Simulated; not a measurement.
# Electric field gradient at lanthanum in La₂O₃ from formal point charges and a transferred antishielding factor

I have a full calculation of the electric field gradient at the La nucleus in trigonal La₂O₃ (P-3m1), and I want to check it by hand before using it to plan a ¹³⁹La resonance experiment. Can formal point charges, with one amplification factor borrowed from La₂TiZnO₆, reproduce it? And does the gradient come mainly from the seven nearest oxygens?

## From one charge to a lattice

A charge q at R gives the potential

φ(r) = q / (4πε₀|r − R|)

I put the nucleus at the origin and expand along z, with θ the angle between R and z:

φ(z) = (q/4πε₀R) [1 + (z/R) cosθ + (z²/2R²)(3cos²θ − 1) + …]

The second derivative at the nucleus is

V_zz = (q/4πε₀)(3cos²θ − 1)/R³

I treat every ion as a point with its formal charge, +3 for La and −2 for O. This ignores covalency and any dipoles on the oxygens, but it leaves nothing to adjust.

The closed shells of La³⁺ are distorted by the external gradient and amplify it at the nucleus. I take that response as linear:

V_zz = (1 − γ∞) V_lat

If 1 − γ belongs to the ion alone, another La crystal can calibrate it. That is the boldest assumption here. The asymmetry η doesn't depend on the factor, and it is no test in this crystal: La sits on a threefold axis, so η = 0 by symmetry and z is that axis.

Both cells came from the Materials Project, already relaxed by DFT, and I left the positions as they were.

| quantity | symbol | value | unit | origin |
| --- | --- | --- | --- | --- |
| formal charge of O; cations carry La +3 | q | −2 | e | model parameter: formal charges |
| computed V_zz at the La site with 9 O neighbours from 2.38 Å of La₂TiZnO₆ | V_zz^cal | 13.75 | 10²¹ V/m² | computed [1] |
| point-charge lattice sum at that site of La₂TiZnO₆, along the same axis | V_lat^cal | 0.186 | 10²¹ V/m² | Ewald sum over formal charges |

[1] Computed: unnamed code, PBEsol, k mesh 4×4×4, smearing 0.02 eV, field gradient with PAW reconstruction, scalar-relativistic, positions as given in a cell that the Materials Project relaxed by DFT.

Constants: e^2/4πε_0 = 14.4 eV Å.

First-shell O neighbours; θ is the angle of the bond to the principal axis z of the computed gradient (from the cell):

| group | number | distance r (Å) | cos²θ |
| --- | --- | --- | --- |
| 1 | 3 | 2.363 | 0.07800 |
| 2 | 1 | 2.443 | 1.000 |
| 3 | 3 | 2.723 | 0.3050 |

## The first shell

S₁ = Σ (3cos²θ − 1)/r³

S₁ = 3(3 × 0.07800 − 1)/2.363³ + (3 × 1.000 − 1)/2.443³ + 3(3 × 0.3050 − 1)/2.723³ = −0.0496 Å⁻³

The axial oxygen gives +0.1372 Å⁻³ and the three distant ones −0.01263 Å⁻³. The three closest give about −0.17 Å⁻³, so the sum is a small difference between larger terms. It would vanish altogether for a regular octahedron or tetrahedron.

With q in units of e, e/4πε₀ = 14.4 V Å, and 1 V/Å² = 0.1×10²¹ V/m²:

V₁ = (−2) × 14.4 × (−0.0496) × 0.1 = 0.143 (×10²¹ V/m²)

## The rest of the lattice

The terms fall as 1/R³ while the number of ions in a shell grows as R², so adding shells converges badly. I used Ewald's method over all ions of the full cell: complementary error function terms in direct space, Gaussian-damped terms in reciprocal space. The result along the same axis is

V_lat = 0.116×10²¹ V/m²

The part from beyond the first shell is therefore

V_rest = 0.116 − 0.143 = −0.0270 (×10²¹ V/m²)

The first shell supplies more than the whole lattice gradient, and everything further out takes back about a fifth of it.

## The borrowed factor

In La₂TiZnO₆ I divide the computed gradient by the point-charge sum at the same site:

1 − γ = 13.75/0.186 = 73.9

This is an effective factor. Besides true antishielding it holds overlap with the neighbours and the excess of formal over real charges. For La₂O₃ it gives

V_zz = 73.9 × 0.116 = 8.57 (×10²¹ V/m²)

| quantity | this estimate | held against | unit | estimate less reference |
| --- | --- | --- | --- | --- |
| V_zz at La | 8.57 | 11.2 (a) | 10²¹ V/m² | −2.63 (−23 %) |

(a) Full calculation: unnamed code, PBE, k mesh 5×5×3, smearing 0.02 eV, field gradient with PAW reconstruction, scalar-relativistic, positions as given in a cell that the Materials Project relaxed by DFT.

## What the comparison says

The reference is a scalar-relativistic PBE calculation, not a measurement. The estimate has the right sign and order of magnitude but is 23 % low.

That is less of a success than it looks, because the order of magnitude came in with the calibration. Had I simply assumed the same gradient in both crystals, I would have been about 2.5×10²¹ V/m² too high, practically the same miss on the other side. The lattice sum correctly says that La₂O₃ has the smaller gradient, but it exaggerates the drop.

To match the reference, the factor would have to be 11.2/0.116, or about 97. Geometry can't explain this, since estimate and reference use the same cell. The calibration run used PBEsol instead of PBE, which matters far less than the crudeness of the model.

Induced dipoles on the oxygens are one candidate. The three distant oxygens sit at inversion centres and can have none, but the four near ones can be polarised along the axis. Inversion relates the axial oxygen to the other three, so their charge shifts in opposite senses. A shift of 0.01 Å changes S₁ by about 0.004 Å⁻³, which is roughly a tenth of V_lat once converted. Counting these four oxygens alone and keeping the borrowed factor, some three hundredths of an ångström would cover the miss. This shows only how small a shift would be enough; that the real one has this size and the required direction is conjecture.

The borrowed factor itself is another candidate: the overlap and the real charges it contains may differ between the two crystals. I can't fix the sign of that change from these sums.

One correct sign doesn't make the model reliable: at many sites in other crystals it gets even the sign wrong.

## Use in the experiment

The quadrupole coupling constant is C_Q = eQV_zz/h, with Q the nuclear quadrupole moment, so a gradient 23 % low puts C_Q and the pure quadrupole frequencies 23 % low. In a strong magnetic field, the second-order broadening of the central line goes as the quadrupole energy squared over the Zeeman energy, and would come out about 40 % low.

I can accept that when choosing between a narrow-line measurement and a wide frequency sweep. I would centre the sweep on the full calculation and leave a generous margin, because the sensitivity of the point-charge sum suggests that small errors in the relaxed positions matter there too. The hand estimate is too coarse to refine oxygen positions, or to tell apart La sites with similar gradients in a crystal that has several.

Wall times in the study that this comes from, which may hold more runs than are used here (SCF and fields at the nuclei, cutoff 420 eV), on shared hosts:

| level | formula | atoms | k-mesh | hardware | wall time |
| --- | --- | --- | --- | --- | --- |
| PBE | La2O3 | 5 | 5×5×3 | 2 threads of Arm Neoverse N1 | 6.8 s |
| PBEsol | La2TiZnO6 | 10 | 4×4×4 | 4 threads of Intel Xeon Platinum 8259CL at 2.50GHz (Skylake/Cascade Lake) | 3.7 s |
